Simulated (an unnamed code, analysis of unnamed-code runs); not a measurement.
# V_S (site 2) in SrAl2S4 (Cccm), charge +1, part 2 of 2

One charge state (+1) of a vacancy in SrAl2S4 (Cccm), run in a cell of 56 host atoms with 1 S taken out.

unnamed code; plane-wave PAW DFT, PBEsol; relaxation and single points of a defect supercell at fixed charge in a uniform background.

So far: Starting point; Relaxing the atoms, PBEsol.

## Step 3: Levels and charges at this geometry

Level of this step: plane-wave PAW DFT, PBEsol; single point of a charged defect supercell on the structure relaxed with PBEsol (unnamed code).

This run also reports how far each state near the gap is spread, and the spin density at the nuclei.

qp1_M1.point/input.yaml reads:

```yaml
crystal:
  checkpoint: "../qp1_M1.relax_smeared.run"
  host: checkpoint
total_charge: 1
basis:
  ecutwfc: 420
  xc_grid: 2
hamiltonian:
  xc: pbesol
kpoints:
  mp_grid: { grid: [1, 1, 1] }
magnetization:
  spin_polarized: true
  initial_magnetization: 1
  spin_locking: { lock_magnetization: hard }
scf:
  occupations: { method: fermi_dirac, width: 0.01 }
  max_iter: 60
output:
  forces: true
  eigenvalues: true
  charged_corrections:
    epsilon: [5.15, 4.65, 4.64]
    static_epsilon: [9.32, 8.46, 7.92]
    defect_position: [0.417431, 0.417431, 0.832569]
  eigenstates: { localisation: true }
  populations: true
  efg: {}
  band_densities: [{ bands: [v1, v1] }, { bands: [c1, c1] }]
  write_density: true
  write_potential: true
  volumetric_format: npy
  elf: true
checkpoint:
  read: "../qp1_M1.relax_smeared.run"
  write: "../qp1_M1.point.run"
  compress: false
  write_wavefunctions: false
  write_every: 100000
```

Started as:

```
dft run input.yaml --threads 4 --pin off --max-ram 7536MiB --backend cpu --events-out ev --progress --plain --runs-dir out
```

Numbers of over 12 decimals in the logs are rounded to 6 here.

Log:

```text
[...]
crystal.checkpoint: the structure is that of <dir>, a `relax` run, at its step 6: its result, under pbesol at a charge of 1 e; 55 atoms read, 0 with a starting moment; crystal.structure_sha256 for this input is
Sr: output.efg is read without spin–orbit coupling, which moves field gradients at and beside such atoms by some per cent and up to a factor of two; PAW files take it under magnetization.noncollinear and magnetization.spin_orbit
[...]
Crystal: 55 atoms, lattice volume = 1277.713 Å³
Basis set: ecut = 420 eV, 24919 PW (Γ), exchange–correlation on 200×162×160 points (8 copies of the dense FFT grid, shifted against one another)
Bands: 212, of which v1, the nominal top of the filled ones, is band 157 counted from 1 (156 counted from 0)
Symmetry: 1 space group operations
[...]
k-points: 1
[...]
Starting moments: Σ|m| = 1 μB on 55 of 55 sites; this step starts from the density that it was given
[...]
SCF iter   1: F=—  HF=-63846.674342 eV  |F-HF|=—  |Δ(HF+E_count)|=         —  Δρ=4.00e-7 (↑3.73e-7 ↓4.00e-7)  dr2=1.01e-8  dr2_m=2.62e-10  M=1.000 μB ∫|m|=1.051 μB  β_m=0.30  ethr=1.02e-11  ⟨swp⟩=5.5  Hψ=1046  notcnv=0
[...]
SCF iter   2: F=-63846.674342 eV  HF=-63846.674342 eV  |F-HF|=3.86e-9  |Δ(HF+E_count)|=   2.25e-9  Δρ=3.00e-7 (↑2.87e-7 ↓3.00e-7)  dr2=5.86e-9  dr2_m=1.59e-10  M=1.000 μB ∫|m|=1.051 μB  ethr=3.24e-12  ⟨swp⟩=6.5  Hψ=1916  notcnv=0
SCF 1 converged in 2 iterations: F = -63846.674342 eV  dr2 = 5.86e-9
[...]
SCF converged after 2 iterations
Magnetization: 1.0000 μB (157.0000 up, 156.0000 down)
Absolute magnetization: 1.0538 μB (∫|ρ↑−ρ↓|, with the PAW one-centre terms)
[...]
Per-site moments (μB) at R_I (Å): [(0.000945564, 1.258042), (0.000528377, 1.251104), (0.000946216, 1.257938), [... 52 left out ...]
Free energy (F): -63846.674342 eV
[...]
Internal energy: -63846.674342 eV  (E = F + TS)
E sigma→0 (E₀):  -63846.674342 eV
Fermi energy:    5.548386 (↑ 6.303791, ↓ 5.169068) eV
[...]
--- Forces (eV/Å), atoms counted from 1 ---
  atom   1  Sr    -0.00031526    -0.00010755    -0.00005107
  atom   2  Sr     0.00022426     0.00045778     0.00023726
  [... 3 atoms left out ...]
  atom   6  Sr    -0.00021272    -0.00014086    -0.00026629
  [... 1 atom left out ...]
  atom   8  Sr     0.00014845     0.00156115    -0.00033449
  [... 3 atoms left out ...]
  atom  12  Al    -0.00011172    -0.00007949     0.00135749
  [... 1 atom left out ...]
  atom  14  Al    -0.00060329     0.00009990     0.00050049
  [... 3 atoms left out ...]
  atom  18  Al    -0.00008598    -0.00029297    -0.00171538
  [... 9 atoms left out ...]
  atom  28  S     -0.00000218     0.00030123     0.00062284
  [... 1 atom left out ...]
  atom  30  S      0.00069499    -0.00008917     0.00042679
  [... 17 atoms left out ...]
  atom  48  S      0.00005656    -0.00064881    -0.00029638
  atom  49  S      0.00027112     0.00029128     0.00010522
  [... 2 atoms left out ...]
  atom  52  S     -0.00043292    -0.00001672     0.00022085
  [... 3 atoms left out ...]
  max |Σ_I F_I| component: 1.47e-5 eV/Å
--- PAW observables at the nuclei: V_zz in 10²¹ V/m², potentials from the cell's mean, atoms counted from 1 ---
  [... 10 lines on atoms farther from the defect left out ...]
  atom   6  Sr V_zz =    +4.898219   η = 0.6321   by run symmetry: allowed
            electrostatic potential = -5505.948537 V   contact ρ = 400380.580651 e/Å³   contact ρ_s (e/Å³): all electrons +0.027186, valence +0.027089
  [... 2 lines on atoms farther from the defect left out ...]
  atom   8  Sr V_zz =    +4.901399   η = 0.6318   by run symmetry: allowed
[...]
atom  12  Al V_zz =    +3.822553   η = 0.5099   by run symmetry: allowed
[...]
atom  14  Al V_zz =    +3.828620   η = 0.5094   by run symmetry: allowed
[...]
atom  18  Al V_zz =    -1.261839   η = 0.3113   by run symmetry: allowed
[...]
atom  28  S  V_zz =    +5.365010   η = 0.9757   by run symmetry: allowed
[...]
atom  30  S  V_zz =    +5.361960   η = 0.9763   by run symmetry: allowed
[...]
atom  48  S  V_zz =    -7.331536   η = 0.3747   by run symmetry: allowed
[...]
atom  49  S  V_zz =    -5.345848   η = 0.4906   by run symmetry: allowed
[...]
atom  52  S  V_zz =    -5.347283   η = 0.4910   by run symmetry: allowed
[...]
F Makov-Payne    = n/a  (the rows are of the electrons' constant alone; dft place-levels tells what screens the charge)
[...]
--- Band table (eV) ---
[...]
--- Löwdin populations: 55 sites ---
  site symbol       q [e]    m [muB]
     0     Sr      8.3099     0.0024
     1     Sr      8.3069     0.0042
  [... 3 atoms left out ...]
     5     Sr      8.3049     0.0072
  [... 1 atom left out ...]
     7     Sr      8.3049     0.0072
  [... 3 atoms left out ...]
    11     Al      2.5470     0.3217
  [... 1 atom left out ...]
    13     Al      2.5468     0.3212
  [... 3 atoms left out ...]
    17     Al      2.4421     0.0001
  [... 9 atoms left out ...]
    27      S      6.5318     0.0242
  [... 1 atom left out ...]
    29      S      6.5317     0.0242
  [... 17 atoms left out ...]
    47      S      6.4774     0.1600
    48      S      6.5778     0.0020
  [... 2 atoms left out ...]
    51      S      6.5778     0.0020
  [... 3 atoms left out ...]
  spilling = 0.012345 (of n_electrons = 313.000000)
--- Band densities, each state counted as filled ---
  window                                       electrons  max residual (eV)  cut levels
  bands: [v1, v1]                    1.000000 + 1.000000             3.0e-5           0
  bands: [c1, c1]                    1.000000 + 1.000000             1.5e-5           0
```

Wall time 14 s (4 threads of Intel Xeon Platinum 8375C at 2.90GHz (Ice Lake), shared host); peak memory 2 GiB; 49 s of CPU time.

From eigenstates.tsv, first k-point; energies on the run's zero. The participation number counts the atoms that a state is spread over, of 55; bands count from 0.

```tsv
spin	band	energy (eV)	occupation	participation	largest share on	share
down	150	4.011	1.00	36.2	S41	0.04
down	151	4.030	1.00	15.7	S54	0.11
down	152	4.131	1.00	26.8	S47	0.09
down	153	4.173	1.00	18.6	S53	0.11
down	154	4.268	1.00	18.9	S47	0.07
down	155	4.321	1.00	18.8	S36	0.07
down	156	6.017	0.00	6.2	Al12	0.26
down	157	8.013	0.00	9.3	Al12	0.21
down	158	8.155	0.00	40.5	Sr6	0.05
down	159	8.258	0.00	50.0	Al9	0.03
down	160	8.330	0.00	47.4	Sr5	0.03
up	151	4.006	1.00	35.9	S41	0.04
up	152	4.127	1.00	26.1	S47	0.10
up	153	4.167	1.00	18.8	S53	0.12
up	154	4.266	1.00	18.9	S47	0.07
up	155	4.320	1.00	18.8	S36	0.07
up	156	5.080	1.00	6.2	Al12	0.25
up	157	7.528	0.00	6.6	Al12	0.26
up	158	8.144	0.00	40.7	Sr6	0.05
up	159	8.228	0.00	49.8	Sr6	0.03
up	160	8.319	0.00	48.3	Sr6	0.03
up	161	8.391	0.00	32.1	Al12	0.07
```

Under PBEsol at the zone centre alone, the highest filled state is spin up, spread over 6 of 55 atoms, and the lowest empty one, 0.94 eV above it, is spin down, spread over 6 of 55 atoms.

Löwdin populations of the atoms near the centre, and their excess over far atoms of the same element, which can also hold differences between inequivalent host sites (the log counts sites from 0):

```tsv
atom	distance from the centre (Å)	electrons	excess
Al12	2.38	2.547	0.099
Al14	2.39	2.547	0.099
Sr8	3.24	8.305	-0.005
Sr6	3.26	8.305	-0.005
S52	3.41	6.578	0.012
S49	3.42	6.578	0.012
S48	3.55	6.477	-0.089
S28	3.67	6.532	-0.034
```

The largest moments in the atoms' spheres: S48 0.10, Al12 0.05, Al14 0.05, S28 0.02, S30 0.02, S31 0.01 μB.

Isotropic hyperfine couplings from the contact spin densities (Fermi contact term with core polarisation, no dipolar part), the largest:

```tsv
atom	isotope	distance from the centre (Å)	contact spin density (e/Å³)	A (MHz)
Al12	27Al	2.38	1.03	177.1
Al14	27Al	2.39	1.02	176.5
S48	33S	3.55	0.181	9.2
S45	33S	6.82	0.155	7.9
S27	33S	6.98	0.121	6.1
S29	33S	6.99	0.121	6.1
Al16	27Al	5.74	0.0354	6.1
Al10	27Al	5.76	0.0354	6.1
S31	33S	3.88	0.113	5.7
S25	33S	3.88	0.113	5.7
```

Spin density in the ac plane at fractional y = 0.417, through the centre, with atoms of Sr and Al and S within 0.45 Å of it.

Ten even steps from '0' (-0.001 e/Å³) to '9' (0.091 e/Å³), each cell a mean:
```
00000000000000000000000000000000000000000
00000000000000001111000000000000000000000
00000000000000011222110000000000000000000
00000000000000011234321000000000000000000
00000000000000001245653100000000000000000
00000000000000001235786310000000000000000
00000000000000000124799520000000000000000
00000000000000000012478520000000000000000
00000000000000000000134200000000000000000
00000000000000000000001100000000000000000
00000000000000000000000000000000000000000
00000000000000000000000000000000000000000
00000000000000000000000000000000000000000
00000000000000000000000000000000000000000
00000000000000000000000000000000000000000
00000000000000000000000000000000000000000
00000000000000000000000000000000000000000
00000000000000000000000000000000000000000
00000000000000000000000000000000000000000
00000000000000000000000000000000000000000
00000000000000000000000000000000000000000
00000000000000000000000000000000000000000
00000000000000000000000000000000000000000
00000000000000000000000000000000000000000
```
Columns run along a (14.7 Å), rows up along c (11.9 Å). Atoms in or near the plane, at fractional coordinates: Sr at (0.88, 0.12), Sr at (0.88, 0.62), Al at (0.62, 0.12), Al at (0.62, 0.61), Al at (0.13, 0.13), Al at (0.13, 0.63), S at (0.92, 0.33), S at (0.92, 0.83), S at (0.42, 0.33).

ELF in the ac plane at fractional y = 0.417, through the centre, with atoms of Sr and Al and S within 0.45 Å of it. It is the smooth field of the valence electrons, not physical close to the nuclei.

Values, 13 rows by 16 columns, each cell a mean:
```
0.44 0.83 0.82 0.38 0.04 0.03 0.13 0.09 0.43 0.82 0.76 0.21 0.17 0.69 0.55 0.15
0.18 0.60 0.88 0.72 0.14 0.06 0.55 0.59 0.20 0.61 0.86 0.55 0.19 0.83 0.59 0.66
0.51 0.11 0.33 0.49 0.16 0.03 0.51 0.91 0.61 0.14 0.35 0.35 0.07 0.50 0.64 0.62
0.71 0.25 0.26 0.08 0.03 0.01 0.13 0.71 0.86 0.36 0.14 0.06 0.50 0.55 0.44 0.73
0.30 0.08 0.51 0.34 0.05 0.00 0.01 0.17 0.53 0.11 0.30 0.21 0.43 0.78 0.63 0.15
0.43 0.57 0.35 0.33 0.06 0.02 0.01 0.06 0.46 0.50 0.20 0.30 0.09 0.53 0.78 0.19
0.57 0.81 0.70 0.18 0.09 0.39 0.31 0.06 0.50 0.81 0.67 0.18 0.09 0.34 0.27 0.07
0.26 0.81 0.88 0.47 0.23 0.83 0.80 0.47 0.23 0.79 0.84 0.43 0.20 0.82 0.81 0.44
0.32 0.26 0.70 0.61 0.13 0.76 0.41 0.63 0.30 0.26 0.70 0.58 0.11 0.74 0.44 0.62
0.69 0.18 0.11 0.15 0.04 0.30 0.77 0.78 0.62 0.13 0.10 0.10 0.23 0.31 0.72 0.76
0.55 0.16 0.46 0.19 0.03 0.01 0.21 0.53 0.60 0.16 0.34 0.12 0.61 0.78 0.37 0.44
0.27 0.23 0.38 0.44 0.11 0.01 0.01 0.05 0.25 0.12 0.35 0.31 0.25 0.75 0.77 0.12
0.54 0.77 0.51 0.25 0.11 0.02 0.01 0.06 0.48 0.74 0.40 0.19 0.06 0.24 0.49 0.13
```
Columns run along a (14.7 Å), rows up along c (11.9 Å). Atoms in or near the plane, at fractional coordinates: Sr at (0.88, 0.12), Sr at (0.88, 0.62), Al at (0.62, 0.12), Al at (0.62, 0.61), Al at (0.13, 0.13), Al at (0.13, 0.63), S at (0.92, 0.33), S at (0.92, 0.83), S at (0.42, 0.33).

Valence density in the ac plane at fractional y = 0.417, through the centre, with atoms of Sr and Al and S within 0.45 Å of it. It is the smooth field of the valence electrons, not physical close to the nuclei.

Ten even steps from '0' (0.0 e/Å³) to '9' (2.7 e/Å³), each cell a mean:
```
00123210000000000000000122100000000000000
00123331000000000000000122210000001221000
00001222100000000000000011210000001333310
00000011000000000000000000110000001331231
10000000000000000000000000000000000133233
21000000000000000000000000000000000012333
11000000000000000000000000000001232100111
00000000000000000000000000000001378620000
00000000000000000000000000000000269973000
00000000000000000000000000000000025885100
00111000000000000000000000000000000233100
01122100000000000000000111000000000000000
00123210000000000000000122100000000000000
00123321000001121100000122210000001221000
00001221000001233320000011211000001343310
00000011000000242132100000110000001331231
10000000000000023233200000000000000133233
21000000000000001333210000000000000012333
11000000000000000011211000000001232100111
00000000000000000000010000000001478520000
00000000000000000000000000000000279972000
00000000000000000000000000000000026984100
00011000000000000000000000000000001243100
00122100000000000000000111000000000000000
```
Columns run along a (14.7 Å), rows up along c (11.9 Å). Atoms in or near the plane, at fractional coordinates: Sr at (0.88, 0.12), Sr at (0.88, 0.62), Al at (0.62, 0.12), Al at (0.62, 0.61), Al at (0.13, 0.13), Al at (0.13, 0.63), S at (0.92, 0.33), S at (0.92, 0.83), S at (0.42, 0.33).

From the caveats of place-levels on the PBEsol run of this state at the zone centre alone, each cut to its opening words:

- charge +1 (1 μB): its only k-point is the zone centre, where a defect's energies can be off by tenths of an eV or more
- charge +1 (1 μB): its displacements don't fall off away from the defect: farther atoms stand 0.029 Å off the host's places
- charge +1 (1 μB): flagged: stability check not made

## Step 4: Results

| Quantity | Value |
| --- | --- |
| charge | +1 |
| total moment | 1.00 μB, locked in the input |
| energy gained in the first finished relaxation of this state as set up | 1.65 eV, from the randomly displaced start |
| largest displacement from the ideal sites | 0.15 Å |
| atoms nearest to the centre | Al 2.38, Al 2.39, Sr 3.24, Sr 3.26, S 3.41, S 3.42 Å |
| correction by place-levels, image charge and alignment (PBEsol) | 0.05 eV |
| highest filled state at the first k-point | spin up, spread over 6 of 55 atoms |
| lowest empty state at the first k-point | 0.94 eV above it, spin down, spread over 6 of 55 atoms |
| largest contact hyperfine coupling | 177 MHz (27Al, Al12) |

At charge +1 the cell relaxes by 1.65 eV from its start (a figure that depends in part on that start) in its first finished relaxation; after the last one (PBEsol) atoms stand up to 0.15 Å from the ideal sites; at the first k-point the highest filled state is spread over 6 of 55 atoms and the lowest empty one lies 0.94 eV above it. place-levels (PBEsol) holds charge +1 at 1 μB, and puts (+1/0) at 1.00 eV above the valence top, with a gap of 3.80 eV. The energy fell by 1.651 eV from the randomly displaced start; against the sites as typed, Al14 ends farthest off, by 0.15 Å, once the mean shift is taken out. Against a neutral run at the same places, place-levels reads the difference in charge as narrow (1.26 Å where it is widest against the cell, wide from 1.60 Å); the carrier so read can be that of either run. What this leaves open: sampling at the zone centre alone can move energies of charged and open-shell states by tenths of an eV or more in cells of this size; PBEsol makes the gap too small and tends to spread out bound carriers.

[Logs are printed without paths, hosts, clocks, repeated set-up lines and the standing remarks that a program may print on its own settings, such as how far it seeks lower states.]

[Hosts, paths, dates, database ids (printed as entryN), source tags and the programs' standing remarks are cut or masked in the printed files.]

[A defect's name tells the site on which it was built; relaxed atoms can leave that site.]

[For some hosts the program warned that the k-mesh of the response run may be too coarse for force constants and the static dielectric constant; such warnings are not shown here.]
